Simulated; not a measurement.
**GdFe2Si2: parallel and opposed starts**

Does GdFe2Si2 prefer parallel or opposed moments?

Program: an electronic-structure code. Level of theory: PBEsol with U = 6 eV on Gd f; plane-wave spin-polarised DFT, collinear, default PAW files, self-consistent single point. Results are calculated unless marked as measured.

In doubt: warnings of the run leave room for a lower electronic state (step 3), so energies may not be the lowest and differences between runs may mislead.

## (1) Starting point

It takes space group I4/mmm (No. 139, tetragonal). The conventional cell has a = 3.901 Å, b = 3.901 Å, c = 9.899 Å, α = 90.00°, β = 90.00°, γ = 90.00°. Nearest to Gd lie 10 Si at 3.04 to 3.66 Å and 8 Fe at 3.15 Å. Nearest to Fe lie 4 Si at 2.28 Å and 4 Fe at 2.76 Å and 4 Gd at 3.15 Å. Nearest to Si lie 4 Fe at 2.28 Å and 5 Si at 2.58 to 3.64 Å and 5 Gd at 3.04 to 3.66 Å. Farther neighbours are not listed.

As a file:

```cif
data_structure
_symmetry_space_group_name_H-M 'P 1'
_symmetry_Int_Tables_number 1
_cell_length_a 5.6662
_cell_length_b 5.6662
_cell_length_c 5.6662
_cell_angle_alpha 139.732
_cell_angle_beta 139.732
_cell_angle_gamma 58.261
_cell_volume 75.32
loop_
_atom_site_label
_atom_site_type_symbol
_atom_site_fract_x
_atom_site_fract_y
_atom_site_fract_z
_atom_site_occupancy
Gd1 Gd 0.00000 0.00000 0.00000 1
Fe2 Fe 0.25000 0.75000 0.50000 1
Fe3 Fe 0.75000 0.25000 0.50000 1
Si4 Si 0.36974 0.36974 0.00000 1
Si5 Si 0.63026 0.63026 0.00000 1
```

## (2) Order 1, typed as ferro +++

The first start has every moment pointing the same way.

Contents of input.yaml:

```yaml
crystal:
  lattice:
    - [-1.9504315597, 1.9504315597, 4.949544915]
    - [1.9504315597, -1.9504315597, 4.949544915]
    - [1.9504315597, 1.9504315597, -4.949544915]
  atoms:
    - { symbol: Gd, position: [0.0, 0.0, 0.0], spin: 7.0 }
    - { symbol: Fe, position: [0.25, 0.75, 0.5], spin: 2.8 }
    - { symbol: Fe, position: [0.75, 0.25, 0.5], spin: 2.8 }
    - { symbol: Si, position: [0.36974007, 0.36974007, 0.0] }
    - { symbol: Si, position: [0.63025993, 0.63025993, 0.0] }
magnetization:
  spin_polarized: true
kpoints:
  mp_grid: { grid: [12, 12, 12] }
hamiltonian:
  xc: pbesol
  hubbard:
    sites: [{ species: Gd, l: f, u_eff: 6.0 }]
    projectors: ortho-atomic
scf:
  occupations: { method: fermi_dirac, width: 0.1 }
checkpoint:
  write: ground.run
  compress: false
  write_wavefunctions: false
  write_every: 100000
```

On the command line:

```console
$ dft run input.yaml --threads 8 --pin off --max-ram 15360MiB --backend cpu --events-out ev --progress --plain --runs-dir out
```

Numbers of over 12 decimals in the logs are rounded to 6 here.

Output:

```text
basis.fft_grid_basis auto: the FFT boxes are laid along the combinations [[1, 0, 1], [0, 1, 1], [0, 0, 1]] of the cell's own vectors, 3.901, 3.901 and 5.666 Å long. The dense box has 27×27×40 points. Along the cell's own vectors, as sized, it would have 40×40×40, 2.19 times as many. Of the 16 symmetry operations that the crystal satisfies within crystal.symmetry.tolerance (time reversal apart; of a slab, those that k [...]
Engine: dft, x86_64-unknown-linux-gnu
Pseudopotentials: kind: paw
Pseudopotential: Gd, paw, valence charge 18, recommended cutoff 420 eV (normal), Gd.paw
Pseudopotential: Fe, paw, valence charge 16, recommended cutoff 420 eV (normal), Fe.paw
Pseudopotential: Si, paw, valence charge 4, recommended cutoff 420 eV (normal), Si.paw
Functional definition: PBEsol
  exchange = pbesol_x
  correlation = pbesol_c
Crystal: 5 atoms, lattice volume = 75.316 Å³
Basis set: ecut = 420 eV, 1517 PW (Γ), FFT grids on a1+a3, a2+a3, a3
Bands: 43, of which v1, the nominal top of the filled ones, is band 29 counted from 1 (28 counted from 0)
Symmetry: 16 space group operations
Space group: I4/mmm (ITA 139), of the structure as read, at distance tolerance 4.2e-5 Å
Magnetic group: BNS 139.531 (UNI 1191), of the structure as read, at distance tolerance 4.2e-5 Å
k-points: 163 of 1728
Non-local potential: Gd, projectors of the file, l = 0: 3, l = 1: 2, l = 2: 2, l = 3: 3
Non-local potential: Fe, projectors of the file, l = 0: 3, l = 1: 2, l = 2: 3, l = 3: 1
Non-local potential: Si, projectors of the file, l = 0: 2, l = 1: 2, l = 2: 2
PAW form: soft (Blöchl's): semilocal exchange-correlation on the pseudo side does not see the compensation charge
PAW frozen core: Gd, regenerated for the run's functional, and the local potential with it (the file was generated under x = pbe(κ = 0.804, μ = 0.219515), c = pbe(β = 0.066725))
PAW frozen core: Fe, regenerated for the run's functional, and the local potential with it (the file was generated under x = pbe(κ = 0.804, μ = 0.219515), c = pbe(β = 0.066725))
PAW frozen core: Si, regenerated for the run's functional, and the local potential with it (the file was generated under x = pbe(κ = 0.804, μ = 0.219515), c = pbe(β = 0.066725))
PAW one-centre angular grid: Gd, 590 points (default); XC on 64 Gauss nodes
PAW one-centre angular grid: Fe, 590 points (default); XC on 64 Gauss nodes
PAW one-centre angular grid: Si, 110 points (default); XC on 64 Gauss nodes
Initial density: superposition of atomic densities (chi_scale 0.1, normalization cell, long waves kept (reshape's long-wave potential 0.00 eV rms))
Starting moments: Σ|m| = 5.6 μB on 2 of 5 sites
Initial wavefunctions: pseudopotential atomic-orbital guess
Functional: x = pbesol(κ = 0.804, μ = 0.123457), c = pbesol(β = 0.046)
SCF iter   1: F=—  HF=-19372.101146 eV  |F-HF|=—  |Δ(HF+E_count)|=         —  Δρ=1.16e-1 (↑1.16e-1 ↓4.41e-2)  dr2=1.11e1  dr2_m=1.95e0  M=10.697 μB ∫|m|=11.094 μB  β_m=0.30  ethr=3.10e-3  ⟨swp⟩=6.0  Hψ=53856  notcnv=0  defer=43
preconditioner: auto → Kerker (q_TF=auto, 2.612 Å⁻¹)  [metal: Δε(μ)=0.001 eV  Ē_g=10.440 eV  σ=0.100 eV  W_gap=0.00  n_scr=32 (ndim 8)  ℏωp=27.1 eV  f_vac=0.000  D(μ)=5.14/eV (n_scr^D=52)]
spin=Collinear: Kerker preconditioning applied to the charge; magnetization (m = ρ↑ − ρ↓) channel mixes plain (no charge-response kernel on spin).
SCF iter   2: F=—  HF=-19371.686197 eV  |F-HF|=—  |Δ(HF+E_count)|=   4.15e-1  Δρ=8.41e-2 (↑2.95e-2 ↓8.41e-2)  dr2=4.48e0  dr2_m=2.08e0  M=9.975 μB ∫|m|=10.462 μB  β_m=0.31  ethr=3.10e-3  ⟨swp⟩=2.3  Hψ=29998  notcnv=0
SCF iter   3: F=—  HF=-19371.639870 eV  |F-HF|=—  |Δ(HF+E_count)|=   4.63e-2  Δρ=5.78e-2 (↑5.78e-2 ↓3.48e-2)  dr2=8.85e-1  dr2_m=1.27e0  M=10.013 μB ∫|m|=10.503 μB  β_m=0.23  ethr=3.10e-3  ⟨swp⟩=2.5  Hψ=24105  notcnv=0
SCF iter   4: F=—  HF=-19371.849794 eV  |F-HF|=—  |Δ(HF+E_count)|=   2.10e-1  Δρ=3.93e-2 (↑3.69e-2 ↓3.93e-2)  dr2=4.06e-1  dr2_m=9.44e-1  M=9.470 μB ∫|m|=9.991 μB  β_m=0.35  ethr=1.53e-3  ⟨swp⟩=2.0  Hψ=20137  notcnv=0
SCF iter   5: F=—  HF=-19372.083878 eV  |F-HF|=—  |Δ(HF+E_count)|=   2.34e-1  Δρ=1.93e-2 (↑1.93e-2 ↓1.17e-2)  dr2=3.71e-2  dr2_m=1.64e-1  M=8.778 μB ∫|m|=9.190 μB  β_m=0.53  ethr=6.99e-4  ⟨swp⟩=3.1  Hψ=26315  notcnv=0  defer=3
SCF iter   6: F=—  HF=-19372.127292 eV  |F-HF|=—  |Δ(HF+E_count)|=   4.34e-2  Δρ=7.17e-3 (↑7.17e-3 ↓5.32e-3)  dr2=7.89e-3  dr2_m=2.54e-2  M=8.458 μB ∫|m|=8.761 μB  β_m=0.77  ethr=6.40e-5  ⟨swp⟩=2.7  Hψ=27202  notcnv=0
SCF iter   7: F=—  HF=-19372.143270 eV  |F-HF|=—  |Δ(HF+E_count)|=   1.60e-2  Δρ=6.22e-3 (↑1.29e-3 ↓6.22e-3)  dr2=2.20e-2  dr2_m=8.95e-3  M=8.262 μB ∫|m|=8.483 μB  β_m=0.88  ethr=1.36e-5  ⟨swp⟩=2.0  Hψ=24861  notcnv=0
SCF iter   8: F=—  HF=-19372.146753 eV  |F-HF|=—  |Δ(HF+E_count)|=   3.48e-3  Δρ=1.79e-3 (↑1.79e-3 ↓1.26e-3)  dr2=6.98e-3  dr2_m=1.68e-4  M=8.093 μB ∫|m|=8.261 μB  β_m=0.80  ethr=1.36e-5  ⟨swp⟩=2.3  Hψ=25207  notcnv=0
SCF iter   9: F=—  HF=-19372.146746 eV  |F-HF|=—  |Δ(HF+E_count)|=   6.66e-6  Δρ=7.28e-4 (↑7.28e-4 ↓4.02e-4)  dr2=7.43e-4  dr2_m=1.11e-4  M=8.056 μB ∫|m|=8.220 μB  β_m=0.88  ethr=1.20e-5  ⟨swp⟩=2.0  Hψ=16925  notcnv=0
SCF iter  10: F=—  HF=-19372.147049 eV  |F-HF|=—  |Δ(HF+E_count)|=   3.02e-4  Δρ=6.28e-4 (↑5.54e-4 ↓6.28e-4)  dr2=1.10e-3  dr2_m=1.34e-5  M=7.989 μB ∫|m|=8.143 μB  β_m=0.83  ethr=1.28e-6  ⟨swp⟩=2.0  Hψ=21018  notcnv=0
Initial density: handed on by an earlier stage of this run
Starting moments: Σ|m| = 5.6 μB on 2 of 5 sites; this step starts from the density that it was given
[...]
iteration 1: the SCF starts in the orbital order of the open f shells that the search before it chose, by its bands or by converging an SCF in each of two, with that order's moments; no other order was found more than 0.2 meV higher (one found slightly lower counts as degenerate)
preconditioner: auto → Kerker (q_TF=auto, 2.612 Å⁻¹)  [metal: Δε(μ)=0.001 eV  Ē_g=10.234 eV  σ=0.100 eV  W_gap=0.00  n_scr=32 (ndim 8)  ℏωp=27.1 eV  f_vac=0.000  D(μ)=4.82/eV (n_scr^D=36)]
spin=Collinear: Kerker preconditioning applied to the charge; magnetization (m = ρ↑ − ρ↓) channel mixes plain (no charge-response kernel on spin).
[...]
SCF iter  12: F=—  HF=-19372.156596 eV  |F-HF|=—  |Δ(HF+E_count)|=   2.55e-3  Δρ=2.71e-3 (↑2.71e-3 ↓6.72e-4)  dr2=8.22e-3  dr2_m=8.06e-4  M=6.235 μB ∫|m|=8.341 μB  β_m=0.96  ethr=6.79e-7  ⟨swp⟩=2.4  Hψ=26975  notcnv=0  defer=309
SCF iter  13: F=—  HF=-19372.161913 eV  |F-HF|=—  |Δ(HF+E_count)|=   5.32e-3  Δρ=5.12e-3 (↑5.12e-3 ↓4.66e-3)  dr2=7.14e-2  dr2_m=7.67e-5  M=6.268 μB ∫|m|=8.325 μB  β_m=0.20  ethr=6.79e-7  ⟨swp⟩=3.0  Hψ=29295  notcnv=0  defer=566  recentre
SCF iter  14: F=—  HF=-19372.155950 eV  |F-HF|=—  |Δ(HF+E_count)|=   5.96e-3  Δρ=1.07e-3 (↑1.07e-3 ↓6.00e-4)  dr2=2.13e-4  dr2_m=4.75e-4  M=6.238 μB ∫|m|=8.342 μB  β_m=0.25  ethr=6.79e-7  ⟨swp⟩=3.0  Hψ=27542  notcnv=0  defer=301
SCF iter  15: F=—  HF=-19372.156097 eV  |F-HF|=—  |Δ(HF+E_count)|=   1.48e-4  Δρ=6.86e-4 (↑6.86e-4 ↓5.74e-4)  dr2=3.02e-5  dr2_m=2.69e-4  M=6.225 μB ∫|m|=8.361 μB  β_m=0.15  ethr=3.68e-7  ⟨swp⟩=1.5  Hψ=15850  notcnv=0  defer=302
SCF iter  16: F=—  HF=-19372.156220 eV  |F-HF|=—  |Δ(HF+E_count)|=   1.23e-4  Δρ=4.71e-4 (↑4.71e-4 ↓3.40e-4)  dr2=2.44e-5  dr2_m=1.11e-4  M=6.210 μB ∫|m|=8.385 μB  β_m=0.39  ethr=5.21e-8  ⟨swp⟩=2.1  Hψ=23521  notcnv=0  defer=304
SCF iter  17: F=—  HF=-19372.156318 eV  |F-HF|=—  |Δ(HF+E_count)|=   9.80e-5  Δρ=8.79e-5 (↑8.79e-5 ↓8.50e-5)  dr2=3.35e-5  dr2_m=1.94e-6  M=6.163 μB ∫|m|=8.442 μB  β_m=0.51  ethr=4.20e-8  ⟨swp⟩=2.5  Hψ=23978  notcnv=0  defer=306
SCF iter  18: F=—  HF=-19372.156317 eV  |F-HF|=—  |Δ(HF+E_count)|=   8.17e-7  Δρ=3.61e-5 (↑3.61e-5 ↓2.27e-5)  dr2=3.50e-6  dr2_m=4.02e-7  M=6.167 μB ∫|m|=8.437 μB  β_m=0.70  ethr=4.20e-8  ⟨swp⟩=2.3  Hψ=16590  notcnv=0  defer=305
SCF iter  19: F=—  HF=-19372.156317 eV  |F-HF|=—  |Δ(HF+E_count)|=   4.49e-8  Δρ=3.01e-5 (↑3.01e-5 ↓2.03e-5)  dr2=1.78e-6  dr2_m=2.39e-8  M=6.166 μB ∫|m|=8.438 μB  β_m=0.85  ethr=6.04e-9  ⟨swp⟩=1.9  Hψ=16299  notcnv=0  defer=305
SCF iter  20: F=—  HF=-19372.156317 eV  |F-HF|=—  |Δ(HF+E_count)|=   1.65e-7  Δρ=2.56e-6 (↑2.56e-6 ↓2.53e-6)  dr2=2.62e-8  dr2_m=1.41e-9  M=6.166 μB ∫|m|=8.438 μB  β_m=0.87  ethr=3.08e-9  ⟨swp⟩=1.1  Hψ=14048  notcnv=0  defer=305
SCF iter  21: F=-19372.156317 eV  HF=-19372.156317 eV  |F-HF|=3.59e-8  |Δ(HF+E_count)|=   2.28e-9  Δρ=4.50e-6 (↑4.50e-6 ↓2.30e-6)  dr2=3.82e-8  dr2_m=1.08e-9  M=6.166 μB ∫|m|=8.438 μB  ethr=4.51e-11  ⟨swp⟩=1.4  Hψ=34993  notcnv=0
SCF 1 converged in 21 iterations: F = -19372.156317 eV  dr2 = 3.82e-8
  greatest PAW one-centre occupation: 1.000 electrons in one spin orbital (limit 2), on the Fe atom at site 2 (counted from 0), in its partial waves of l = 1
SCF converged after 31 iterations (10 of them in the search for the orbital order of the open f shells)
Magnetization: 6.1659 μB (32.0829 up, 25.9171 down)
Absolute magnetization: 8.4388 μB (∫|ρ↑−ρ↓|, with the PAW one-centre terms)
Spin contamination: 0.9470 ħ² per cell (⟨S²⟩ above its minimum at these occupations)
Per-site moments (μB) at R_I (Å): [(7.082648, 1.255997), (-0.540160, 0.941473), (-0.540160, 0.941473), (0.012464, 0.941473), (0.012464, 0.941473)]
Free energy (F): -19372.156317 eV
Harris-Foulkes:  -19372.156317 eV  (|F-HF|=3.59e-8)
Internal energy: -19371.998597 eV  (E = F + TS)
E sigma→0 (E₀):  -19372.077457 eV
Entropy (-TS):   -0.157720 eV (-31.544 meV/atom)
Fermi energy:    14.556100 eV
--- Per-component energies (eV) ---
  E_band       = -472.453106
  E_kinetic    = 1205.171073
  E_local      = -7586.377386  (includes V_loc(G=0)·N_el)
  E_nonlocal   = 770.571188
  E_hartree    = 3258.561350
  E_xc         = -583.241505
  E_vxc        = -659.356439  (∫ρ·V_xc dr)
  E_hubbard    = 0.111912  (on-site DFT+U / exact-exchange correction)
  E_vhub       = -20.842443  (the Hubbard potential's part of the band-sum identity)
  E_paw        = -10009.272338  (= ΣΔE_a)
  E_vpaw       = -698.762633  (= ΣTr[D̂ρ^β])
  E_aug_tail   = 0.001807  (compensation charges beyond the density's cutoff)
  E_ewald      = -6428.607393
  E_core_change = 1.082695  (= ΣΔE_core)
  E_smearing   = -0.157720  (= −TS)
  E_closure    = 0.000000  (closes the sum)
  Σ components = -19372.156317   (vs F -19372.156317, Δ=0.00e0)
Occupation matrices written to <dir>
```

It took 44 s on 8 threads of Intel Xeon at 2.70GHz, shared host; peak memory 1.5 GiB; 4.7 min of CPU time.

Site moment by atom:

| atom | site moment (μB) |
| --- | --- |
| Gd1 | 7.08 |
| Fe2 | -0.54 |
| Fe3 | -0.54 |
| Si4 | 0.01 |
| Si5 | 0.01 |

The run ends ferrimagnetic, with moments up to 7.08 μB; some typed moments turned over.

## (3) Run 2 (ferri ++−)

Now an order with opposed moments, at the same cutoff and smearing.

Edit input.yaml of step 2 so:

```diff
@@ -8,3 +8,3 @@
     - { symbol: Fe, position: [0.25, 0.75, 0.5], spin: 2.8 }
-    - { symbol: Fe, position: [0.75, 0.25, 0.5], spin: 2.8 }
+    - { symbol: Fe, position: [0.75, 0.25, 0.5], spin: -2.8 }
     - { symbol: Si, position: [0.36974007, 0.36974007, 0.0] }
```

Output:

```text
[...]
Crystal: 5 atoms, lattice volume = 75.316 Å³
Basis set: ecut = 420 eV, 1517 PW (Γ), FFT grids on a1+a3, a2+a3, a3
Bands: 43, of which v1, the nominal top of the filled ones, is band 29 counted from 1 (28 counted from 0)
Symmetry: 8 space group operations
[...]
k-points: 163 of 1728 (time reversal used)
[...]
Starting moments: Σ|m| = 5.6 μB on 2 of 5 sites
[...]
SCF iter   1: F=—  HF=-19372.072776 eV  |F-HF|=—  |Δ(HF+E_count)|=         —  Δρ=8.95e-2 (↑8.49e-2 ↓8.95e-2)  dr2=9.37e0  dr2_m=2.25e0  M=7.036 μB ∫|m|=11.071 μB  β_m=0.30  ethr=3.10e-3  ⟨swp⟩=5.8  Hψ=54324  notcnv=0  defer=50
[...]
SCF iter  21: F=-19372.144228 eV  HF=-19372.144228 eV  |F-HF|=4.68e-8  |Δ(HF+E_count)|=   3.04e-8  Δρ=6.34e-6 (↑6.34e-6 ↓3.78e-6)  dr2=4.28e-8  dr2_m=7.50e-9  M=7.316 μB ∫|m|=7.405 μB  ethr=1.72e-10  ⟨swp⟩=1.6  Hψ=31929  notcnv=0
SCF 1 converged in 21 iterations: F = -19372.144228 eV  dr2 = 4.28e-8
[...]
Following the negative reading down, search 1: the free energy F (with its fill's electron-count term) along its direction. At the converged state itself: F - F(close) = -3.638e-11 eV
  point 1 (+, 4.0e-4 eV away): F - F(close) = -3.040e-6 eV
  point 2 (+, 1.6e-3 eV away): F - F(close) = -1.303e-5 eV
  point 3 (+, 6.4e-3 eV away): F - F(close) = -5.338e-5 eV
  point 4 (+, 2.6e-2 eV away): F - F(close) = -2.057e-4 eV
  point 5 (+, 1.0e-1 eV away): F - F(close) = -6.837e-4 eV
  point 6 (+, 4.1e-1 eV away): F - F(close) = -8.987e-4 eV
  point 7 (+, 1.6e0 eV away): F - F(close) = +1.588e-2 eV
  point 8 (-, 2.6e-2 eV away): F - F(close) = -2.318e-4 eV
  point 9 (-, 1.0e-1 eV away): F - F(close) = -8.553e-4 eV
  point 10 (-, 4.1e-1 eV away): F - F(close) = -1.875e-3 eV
  point 11 (-, 1.6e0 eV away): F - F(close) = +1.683e-2 eV
[...]
iter 1 solved again at ethr=9.45e-4 eV; its pass at ethr=3.10e-3 eV (dr2=5.48e-1 eV) is discarded
[...]
SCF iter  34: F=-19372.156317 eV  HF=-19372.156317 eV  |F-HF|=2.89e-8  |Δ(HF+E_count)|=   1.22e-8  Δρ=4.01e-6 (↑4.01e-6 ↓3.05e-6)  dr2=3.81e-8  dr2_m=3.61e-9  M=6.166 μB ∫|m|=8.439 μB  ethr=1.64e-10  ⟨swp⟩=5.9  Hψ=46855  notcnv=0
SCF 2 converged in 34 iterations: F = -19372.156317 eV  dr2 = 3.81e-8
[...]
The result is that of the SCF that stage 1 started: 0.012 eV lower in free energy than the state whose close was followed first; 21 iterations were spent on what was left
SCF converged after 49 iterations (15 of them in the search for the orbital order of the open f shells)
Magnetization: 6.1657 μB (32.0828 up, 25.9172 down)
Absolute magnetization: 8.4390 μB (∫|ρ↑−ρ↓|, with the PAW one-centre terms)
[...]
Per-site moments (μB) at R_I (Å): [(7.082645, 1.255997), (-0.540276, 0.941473), (-0.540222, 0.941473), (0.012467, 0.941473), (0.012467, 0.941473)]
Free energy (F): -19372.156317 eV
[...]
Internal energy: -19371.998600 eV  (E = F + TS)
E sigma→0 (E₀):  -19372.077459 eV
Entropy (-TS):   -0.157717 eV (-31.543 meV/atom)
Fermi energy:    14.556087 eV
[...]
--- Band table (eV; the first three rows and the last of 326) ---
  k-point 0 ↑: bands = [... 25 lower, 12.4518, 12.9885, 12.9885, 13.7559, 14.1258, 14.1441, 14.5382, 14.5382, ... 10 higher]
  k-point 1 ↑: bands = [... 25 lower, 12.4646, 12.5807, 13.1718, 13.8506, 14.1249, 14.1574, 14.4635, 14.5674, ... 10 higher]
  k-point 2 ↑: bands = [... 25 lower, 12.5132, 12.6120, 13.4476, 14.0506, 14.0751, 14.1266, 14.2853, 14.5059, ... 10 higher]
  k-point 162 ↓: bands = [... 25 lower, 14.9582, 15.1474, 16.0649, 17.9518, 18.0192, 18.1019, 18.1019, 18.2088, ... 10 higher]
Occupation matrices written to <dir>
```

Wall time 2.9 min (8 threads); peak memory 1.7 GiB.

Site moment by atom:

| atom | site moment (μB) |
| --- | --- |
| Gd1 | 7.08 |
| Fe2 | -0.54 |
| Fe3 | -0.54 |
| Si4 | 0.01 |
| Si5 | 0.01 |

The run ends ferrimagnetic, with moments up to 7.08 μB; some typed moments turned over.

## (4) Run 3 (antiferro q=(0,1/2,0) +−+−−+)

Wavevectors q are in fractions of the reciprocal vectors of the first cell as typed.

The cell is doubled to 10 atoms to hold this order.

input.yaml, the sections that differ from step 3:

```yaml
crystal:
  lattice:
    - [-1.9504315597, 1.9504315597, 4.949544915]
    - [3.9008631194, -3.9008631194, 9.89908983]
    - [1.9504315597, 1.9504315597, -4.949544915]
  atoms:
    - { symbol: Gd, position: [0.0, 0.0, 0.0], spin: 7.0 }
    - { symbol: Gd, position: [0.0, 0.5, 0.0], spin: -7.0 }
    - { symbol: Fe, position: [0.25, 0.375, 0.5], spin: 2.8 }
    - { symbol: Fe, position: [0.25, 0.875, 0.5], spin: -2.8 }
    - { symbol: Fe, position: [0.75, 0.125, 0.5], spin: -2.8 }
    - { symbol: Fe, position: [0.75, 0.625, 0.5], spin: 2.8 }
    - { symbol: Si, position: [0.36974007, 0.184870035, 0.0] }
    - { symbol: Si, position: [0.36974007, 0.684870035, 0.0] }
    - { symbol: Si, position: [0.63025993, 0.315129965, 0.0] }
    - { symbol: Si, position: [0.63025993, 0.815129965, 0.0] }
kpoints:
  mp_grid: { grid: [12, 6, 12] }
# magnetization, hamiltonian, scf, checkpoint: as in step 3
```

Output:

```text
basis.fft_grid_basis auto: the FFT boxes are laid along the combinations [[1, 0, 1], [0, 1, 2], [0, 0, 1]] of the cell's own vectors, 3.901, 7.802 and 5.666 Å long. The dense box has 27×54×40 points. Along the cell's own vectors, as sized, it would have 40×80×40, 2.19 times as many. Of the 4 symmetry operations that the crystal satisfies within crystal.symmetry.tolerance (time reversal apart; of a slab, those that ke [...]
[...]
k-point 1 ↑: bands = [... 54 lower, 13.9873, 14.0472, 14.1994, 14.3247, 14.3836, 14.6523, 15.1875, 15.4940, ... 23 higher]
  k-point 2 ↑: bands = [... 54 lower, 14.0537, 14.1544, 14.2119, 14.2676, 14.4502, 14.5246, 15.1625, 15.5606, ... 23 higher]
  k-point 241 ↓: bands = [... 54 lower, 14.2412, 14.3249, 14.3655, 15.3267, 15.4453, 15.4636, 15.5487, 15.8131, ... 23 higher]
End of that report.
Error: SIGTERM received: cancelled by the caller after 4 completed passes of a stage behind a converged SCF
[key lines of the parts left out:]
Magnetization: -0.0055 μB (57.9973 up, 58.0027 down)
Free energy (F): -38744.284821 eV
Fermi energy:    14.513462 eV
```

Run time: 6.8 min. Hardware: 8 threads; peak memory 6.4 GiB.

The run was cut off at the time limit after its SCF loop had closed; no result of it is taken.

The program's message: “Error: SIGTERM received: cancelled by the caller after 4 completed passes of a stage behind a converged SCF”

(Part 1 of 2 ends here.)

[Logs and program files are shortened in this print: banners, set-up blocks, solver, clock and traceback lines can be left out without a mark of their own.]

[Logs are printed without paths, hosts, clocks, repeated set-up lines and the standing remarks that a program may print on its own settings, such as how far it seeks lower states.]

[Hosts, paths, dates, database ids (printed as entryN), source tags and the programs' standing remarks are cut or masked in the printed files.]

[Where a cell is said to come from a database of computed structures, the database is the Materials Project.]
